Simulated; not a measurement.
# C (R-3m, 2 atoms in the cell): phonons and vibrational spectra

Aim: the phonons of C (R-3m, 2 atoms in the cell) at a cell relaxed beforehand at this level. After the zone centre comes a 4×4×4 q mesh on a 12×12×12 k mesh.

Calculated with an electronic-structure code; DFT PBEsol+D3(BJ), scalar-relativistic, plane waves, PAW.

The database entry behind the starting cell is an old determination (1942), so it need not match the best structure at ambient conditions.

**1. Set-up**

It takes space group R-3m (No. 166, trigonal). The conventional cell has a = 2.458 Å, b = 2.458 Å, c = 9.810 Å, α = 90.00°, β = 90.00°, γ = 120.00°. Nearest to C lie 3 C at 1.42 Å.

**2. Zone-centre response**

The cell comes from relaxations at this level that are not shown. The zone centre comes first: it holds the modes that light can see, as far as symmetry allows. The response to a homogeneous field gives the Born charges and the dielectric tensor, and its change with displacement the Raman tensors.

The input, input.yaml:

```yaml
crystal:
  lattice:
    - [1.229167102, 0.7096599573, 3.269961658]
    - [-1.229167102, 0.7096599573, 3.269961658]
    - [0.0, -1.4193199145, 3.269961658]
  atoms:
    - { symbol: C, position: [0.8334334812, 0.8334334812, 0.8334334812] }
    - { symbol: C, position: [0.1665665188, 0.1665665188, 0.1665665188] }
kpoints:
  mp_grid: { grid: [12, 12, 12] }
hamiltonian:
  xc: pbesol
  dispersion: d3bj
scf:
  occupations: { method: fixed }
output:
  eigenvalues: true
phonons:
  method: dfpt
  dielectric: true
  rigid_motions: translations
  raman: true
```

Command:

```bash
> dft run input.yaml --threads 4 --pin off --max-ram 7168MiB --backend cpu --events-out ev --progress --plain --runs-dir out
```

Numbers of over 12 decimals in the logs are rounded to 6 here.

The log of the run:

```text
Engine: dft, aarch64-unknown-linux-gnu
Pseudopotentials: kind: paw
Pseudopotential: C, paw, valence charge 4, recommended cutoff 420 eV (normal), C.paw
Functional definition: PBEsol
  exchange = pbesol_x
  correlation = pbesol_c
Crystal: 2 atoms, lattice volume = 17.114 Å³
Basis set: ecut = 420 eV, 311 PW (Γ), exchange–correlation on 48×48×48 points (8 copies of the dense FFT grid, shifted against one another)
Bands: 8, of which v1, the nominal top of the filled ones, is band 4 counted from 1 (3 counted from 0)
Symmetry: 12 space group operations
k-points: 476 of 1728 (irreducible under 2 space group operations, time reversal used)
Non-local potential: C, projectors of the file, l = 0: 2, l = 1: 2, l = 2: 1
PAW form: soft (Blöchl's): semilocal exchange-correlation on the pseudo side does not see the compensation charge
PAW frozen core: C, regenerated for the run's functional, and the local potential with it (the file was generated under x = pbe(κ = 0.804, μ = 0.219515), c = pbe(β = 0.066725))
PAW one-centre angular grid: C, 110 points (default); XC on 64 Gauss nodes
Initial density: superposition of atomic densities (neutral atoms: chi_scale 0, normalization atom), corrected by the library's trained network
Initial wavefunctions: pseudopotential atomic-orbital guess
Functional: x = pbesol(κ = 0.804, μ = 0.123457), c = pbesol(β = 0.046)
SCF iter   1: F=—  HF=-493.597796 eV  |F-HF|=—  |Δ(HF+E_count)|=         —  Δρ=3.68e-3  dr2=1.85e-3  ethr=1.77e-3  ⟨swp⟩=3.9  Hψ=21753  notcnv=0  defer=759
preconditioner: auto → none  [insulator: Δε(μ)=0.772 eV  Ē_g=18.456 eV  n_scr=2 (ndim 8)  ℏωp=25.4 eV  f_vac=0.000  ε∞_Penn≈2.9]
SCF iter   2: F=—  HF=-493.597888 eV  |F-HF|=—  |Δ(HF+E_count)|=   9.20e-5  Δρ=1.40e-3  dr2=1.56e-4  ethr=2.31e-5  ⟨swp⟩=2.9  Hψ=10136  notcnv=0  defer=948
SCF iter   3: F=—  HF=-493.598003 eV  |F-HF|=—  |Δ(HF+E_count)|=   1.15e-4  Δρ=3.65e-4  dr2=9.11e-6  ethr=1.95e-6  ⟨swp⟩=2.4  Hψ=5959  notcnv=0  defer=911
SCF iter   4: F=—  HF=-493.598020 eV  |F-HF|=—  |Δ(HF+E_count)|=   1.72e-5  Δρ=3.51e-5  dr2=1.03e-7  ethr=1.14e-7  ⟨swp⟩=2.5  Hψ=5739  notcnv=0  defer=388
SCF iter   5: F=—  HF=-493.598020 eV  |F-HF|=—  |Δ(HF+E_count)|=   5.18e-7  Δρ=1.98e-6  dr2=3.51e-10  ethr=1.29e-9  ⟨swp⟩=2.2  Hψ=5597  notcnv=0
SCF iter   6: F=-493.598020 eV  HF=-493.598020 eV  |F-HF|=2.79e-12  |Δ(HF+E_count)|=  9.33e-10  Δρ=2.51e-7  dr2=4.97e-12  ethr=1.25e-12  ⟨swp⟩=7.7  Hψ=21192  notcnv=0
SCF 1 converged in 6 iterations: F = -493.598020 eV  dr2 = 4.97e-12
  greatest PAW one-centre occupation: 0.673 electrons in one spin orbital (limit 2), on the C atom at site 1 (counted from 0), in its partial waves of l = 0
NSCF: frozen V_eff on 17 k-points
DFPT response loops at Γ: preconditioner auto → none (the input reference at scf.mixing.eps_inf says where Resta's filter doesn't serve); β = 0.50; Broyden in place of MSR1
── the response to a field inside a basis, on 28×28×28 k-points: an SCF that follows is theirs, and a resumed run solves both again ──
Bands: 5, of which v1, the nominal top of the filled ones, is band 4 counted from 1 (3 counted from 0)
k-points: 2030 of 21952
Initial density: handed on by an earlier stage of this run
Initial wavefunctions: pseudopotential atomic-orbital guess (no wavefunctions were taken with the density)
Eigensolver: Dense (2030 Hₖ)
SCF iter   1: F=—  HF=-493.600975 eV  |F-HF|=—  |Δ(HF+E_count)|=         —  Δρ=3.91e-4  dr2=4.96e-6  ethr=1.00e-1
preconditioner: auto → none  [insulator: Δε(μ)=0.183 eV  Ē_g=13.461 eV  n_scr=2 (ndim 8)  ℏωp=25.4 eV  f_vac=0.000  ε∞_Penn≈4.6]
SCF iter   2: F=—  HF=-493.600978 eV  |F-HF|=—  |Δ(HF+E_count)|=   2.81e-6  Δρ=1.89e-4  dr2=8.81e-7  ethr=6.20e-8
SCF iter   3: F=—  HF=-493.600979 eV  |F-HF|=—  |Δ(HF+E_count)|=   1.29e-6  Δρ=2.45e-5  dr2=1.49e-8  ethr=1.10e-8
SCF iter   4: F=-493.600979 eV  HF=-493.600979 eV  |F-HF|=6.14e-11  |Δ(HF+E_count)|=   3.00e-8  Δρ=9.08e-7  dr2=8.08e-11  ethr=1.86e-10
SCF 1 converged in 4 iterations: F = -493.600979 eV  dr2 = 8.08e-11
DFPT response loops at Γ: mixed as the last ones told, above
DFPT response loops at Γ: mixed as the last ones told, above
WARN: field response: the Raman tensors and χ⁽²⁾ stand inside a basis, whose 28×28×28 points do not settle the susceptibility there: take them as unconverged, whatever they are read to err by, and compare with a denser kpoints.mp_grid
WARN: field response: inside a basis, on 28×28×28 points, no mesh in reach settles it: take ε∞, Z* and everything formed from them with what they may err, as stated (eps_inf_uncertainty, zstar_uncertainty_e), and compare with field_mesh: kpoints on a denser kpoints.mp_grid
WARN: field response: ε∞ stands inside a basis, on 28×28×28 points; the force constants stand on the 12×12×12 k-mesh, whose period is 1.56 times the interband length at k = (0.0833, 0.4167, -0.2500), direct gap 0.793 eV, under 14: take them and everything formed from them as unconverged, and compare with a denser kpoints.mp_grid
SCF converged after 6 iterations
Free energy (F): -493.598020 eV
Harris-Foulkes:  -493.598020 eV  (|F-HF|=2.79e-12)
Internal energy: -493.598020 eV  (E = F + TS)
E sigma→0 (E₀):  -493.598020 eV
Fermi energy:    6.860239 eV
--- Per-component energies (eV) ---
  E_band       = -15.081292
  E_kinetic    = 181.782669
  E_local      = -292.338657  (includes V_loc(G=0)·N_el)
  E_nonlocal   = 54.856623
  E_hartree    = 86.473365
  E_xc         = -95.268922
  E_vxc        = -118.421187  (∫ρ·V_xc dr)
  E_paw        = -190.965459  (= ΣΔE_a)
  E_vpaw       = -13.907518  (= ΣTr[D̂ρ^β])
  E_aug_tail   = 0.000016  (compensation charges beyond the density's cutoff)
  E_ewald      = -237.953685
  E_disp       = -0.226171  (pairwise vdW)
  E_core_change = 0.042201  (= ΣΔE_core)
  E_smearing   = -0.000000  (= −TS)
  E_closure    = -0.000000  (closes the sum)
  Σ components = -493.598020   (vs F -493.598020, Δ=0.00e0)
--- Band table (eV; the first three rows and the last of 476) ---
  k-point 0: bands = ["-12.4629", "0.7860", "4.2963", "4.2963", "11.4903", "15.6755", "15.6755", "18.6885"]
  k-point 1: bands = ["-12.2936", "0.9530", "3.6425", "3.9535", "11.7312", "15.7538", "16.3744", "18.1019"]
  k-point 2: bands = ["-11.7875", "1.4514", "1.9950", "3.1533", "12.4498", "15.7371", "16.5796", "18.2272"]
  k-point 475: bands = ["-12.0878", "-1.5033", "4.2717", "4.2717", "15.6101", "15.6101", "18.2042", "18.9498"]
--- Phonons (Γ-DFPT): 2 representative perturbations + reference, on 476 of 1728 k-points (Σ response iterations 6) ---
  k mesh reduced under 2 symmetry operations, with k and −k counted as one. Each operation leaves every solved perturbation unchanged. A smaller set is not considered because the run solves the response to a homogeneous field
  ASR residual: 1.333e-4 → 0.000e0 eV/Å²; symmetrization residual: 1.404e-6 eV/Å²
  pairwise dispersion correction: d3bj (s6 = 1.0, s8 = 2.9491, a1 = 0.4466, a2_bohr = 6.1742), with the weights of each atom's references fixed at the reference crystal's, and the forces and stress that the weights' published response gives there kept as a pressure on the atom's counted neighbours (hamiltonian.dispersion)
  ASR residual per site (eV/Å²): 1.33e-4 1.33e-4
  Γ frequencies (cm⁻¹): 0.00 0.00 0.00 865.60 1582.90 1582.90
  ε∞ (high-frequency dielectric tensor):
      102.001907     0.000000     0.000000
        0.000000   102.001907    -0.000000
        0.000000    -0.000000    10.158772
  ε⁰ (static dielectric tensor: ions relaxed, cell fixed):
      102.001907     0.000000     0.000000
        0.000000   102.001907    -0.000000
        0.000000    -0.000000    10.158772
  ε⁰ − ε∞ (ionic part):
        0.000000     0.000000     0.000000
        0.000000     0.000000     0.000000
        0.000000     0.000000     0.000000
  softest optical mode at Γ: 865.60 cm⁻¹; the repairs (sum rule, projections) moved no ω² at Γ by more than (1.79 cm⁻¹)²
  Born effective charges Z* (e; rows j = field, columns β = displacement):
    site 0:
         0.00000    0.00000    0.00000
         0.00000    0.00000   -0.00000
         0.00000   -0.00000    0.00000
    site 1:
         0.00000    0.00000    0.00000
         0.00000    0.00000    0.00000
         0.00000    0.00000    0.00000
  Z* charge neutrality: 4.786e-3 e pre-enforcement
  solved inside a basis spanned on kpoints, on 28×28×28 k-points, which do not settle them: ε∞ is read to err by 2.4e3, Z* by 7.6e-3 e (field_mesh: kpoints solves on kpoints)
  Raman tensors (in the event stream and the table raman_tensors.tsv): an entry may err by 3.9e3 Å², one of the second-order susceptibility by 1.7e-15 pm/V (basis, points and sum rule); their sum over the sites missed zero by 9.095e-13 Å² ahead of its enforcement
  optical modes at Γ without the LO–TO term, one row a degenerate level:
      ω (cm⁻¹)  modes    IR ((D/Å)²/amu)  static Raman (Å⁴/amu)  depolarisation
        865.60      1             0.0000          27348719.2824           0.110
       1582.90      2             0.0000          57160600.5407           0.750
  optical modes at Γ + LO–TO along q̂ = [1.0000, 0.0000, 0.0000]:
      ω (cm⁻¹)  modes    IR ((D/Å)²/amu)  static Raman (Å⁴/amu)  depolarisation
        865.60      1             0.0000          27348719.2824           0.110
       1582.90      2             0.0000          57160600.5407           0.750
  optical modes at Γ + LO–TO along q̂ = [0.0000, 1.0000, 0.0000]:
      ω (cm⁻¹)  modes    IR ((D/Å)²/amu)  static Raman (Å⁴/amu)  depolarisation
        865.60      1             0.0000          27348719.2824           0.110
       1582.90      2             0.0000          57160600.5407           0.750
  optical modes at Γ + LO–TO along q̂ = [0.0000, 0.0000, 1.0000]:
      ω (cm⁻¹)  modes    IR ((D/Å)²/amu)  static Raman (Å⁴/amu)  depolarisation
        865.60      1             0.0000          27348719.2824           0.110
       1582.90      2             0.0000          57160600.5407           0.750
```

It took 3.7 min on 4 threads of Arm Neoverse V1, shared host; peak memory 2.8 GiB.

In the SCF lines HF is the Harris–Foulkes energy and dr2 the Hartree energy of the density residual, in eV; the loop may stop once dr2 is under the threshold and the program's other checks hold. Hψ counts applications of the Hamiltonian.

This step gave:

| Item | Value |
| --- | --- |
| gap on the k-mesh | 0.7691 eV |
| volume per atom | 8.557 Å³ |
| sum-rule residual before enforcement | 1.33e-4 eV/Å² |
| miss of the charge sum rule | 0.004786 e |
| estimated error of the dielectric tensor | 2371 |
| estimated error of the Born charges | 0.007589 e |
| point group | -3m |
| highest optical mode at the zone centre (no LO-TO term) | 1583 cm⁻¹ |
| lowest optical zone-centre mode | 865.6 cm⁻¹ |
| mean high-frequency dielectric constant | 71.39 |
| largest Born charge (third of the trace) | 0 e |
| mean static dielectric constant | 71.39 |
| top of the zone-centre spectrum with the field | 1583 cm⁻¹ |

Patterns of degenerate modes are one choice out of their space. Modes at Γ:

```csv
mode,frequency (cm⁻¹),symmetry
1,0.0,acoustic
2,0.0,acoustic
3,0.0,acoustic
4,865.6,A1g
5,1582.9,Eg
6,1582.9,Eg
```

Displacements in mode 4 (865.6 cm⁻¹), the largest set to 1:
```
C1   0.00  0.00  1.00
C2   0.00  0.00 -1.00
```

Displacements in mode 5 (1582.9 cm⁻¹), the largest set to 1:
```
C1   1.00  0.00  0.00
C2  -1.00  0.00  0.00
```

High-frequency dielectric tensor, which the program warns is not settled by the k meshes in reach. Tensor:

```csv
,x,y,z
x,102,0,0
y,0,102,0
z,0,0,10.16
```

Static dielectric tensor, which the program warns is not settled by the k meshes in reach. Tensor:

```csv
,x,y,z
x,102,0,0
y,0,102,0
z,0,0,10.16
```

Optical modes at the zone centre, without and with the macroscopic field of the longitudinal modes; each column is sorted by frequency, so a row need not hold one and the same mode. Modes with and without the field, by row:

```csv
rank among optical modes,no field (cm⁻¹),"q along (1, 0, 0) (cm⁻¹)"
1,865.6,865.6
2,1583,1583
3,1583,1583
```

The Born charge (rows field, columns displacement) vanishes on all sites.

Activity x (w_L - w)^4 (n + 1)/w, 532 nm, 300 K; the log calls the Raman tensors unconverged in the k mesh, so the heights are rough; the tensors are static ones, while 532 nm light lies above the computed direct gap, where resonance would change the heights; modes without the macroscopic field alone. Lines of the Raman spectrum (strongest = 100):

```csv
position (cm⁻¹),label,relative intensity
866,A1g,100
1583,Eg,96
```

Before it was imposed, the acoustic sum rule was missed by 1.3e-4 eV/Å² and the charge sum rule by 0.0048 e. Small misses are needed for a sound result but don't prove that mesh and cutoff are converged. The lowest optical mode is real, 866 cm⁻¹.

The log warns of the k mesh: “the force constants stand on the 12×12×12 k-mesh, whose period is 1.56 times the interband length at k = (0.0833, 0.4167, -0.2500), direct gap 0.793 eV, under 14: take them and everything formed from them as unconverged”.

(Continued in part 2 of 2.)

[Logs are printed without paths, hosts, clocks, repeated set-up lines and the standing remarks that a program may print on its own settings, such as how far it seeks lower states.]

[Hosts, paths, dates, database ids (printed as entryN), source tags and the programs' standing remarks are cut or masked in the printed files.]
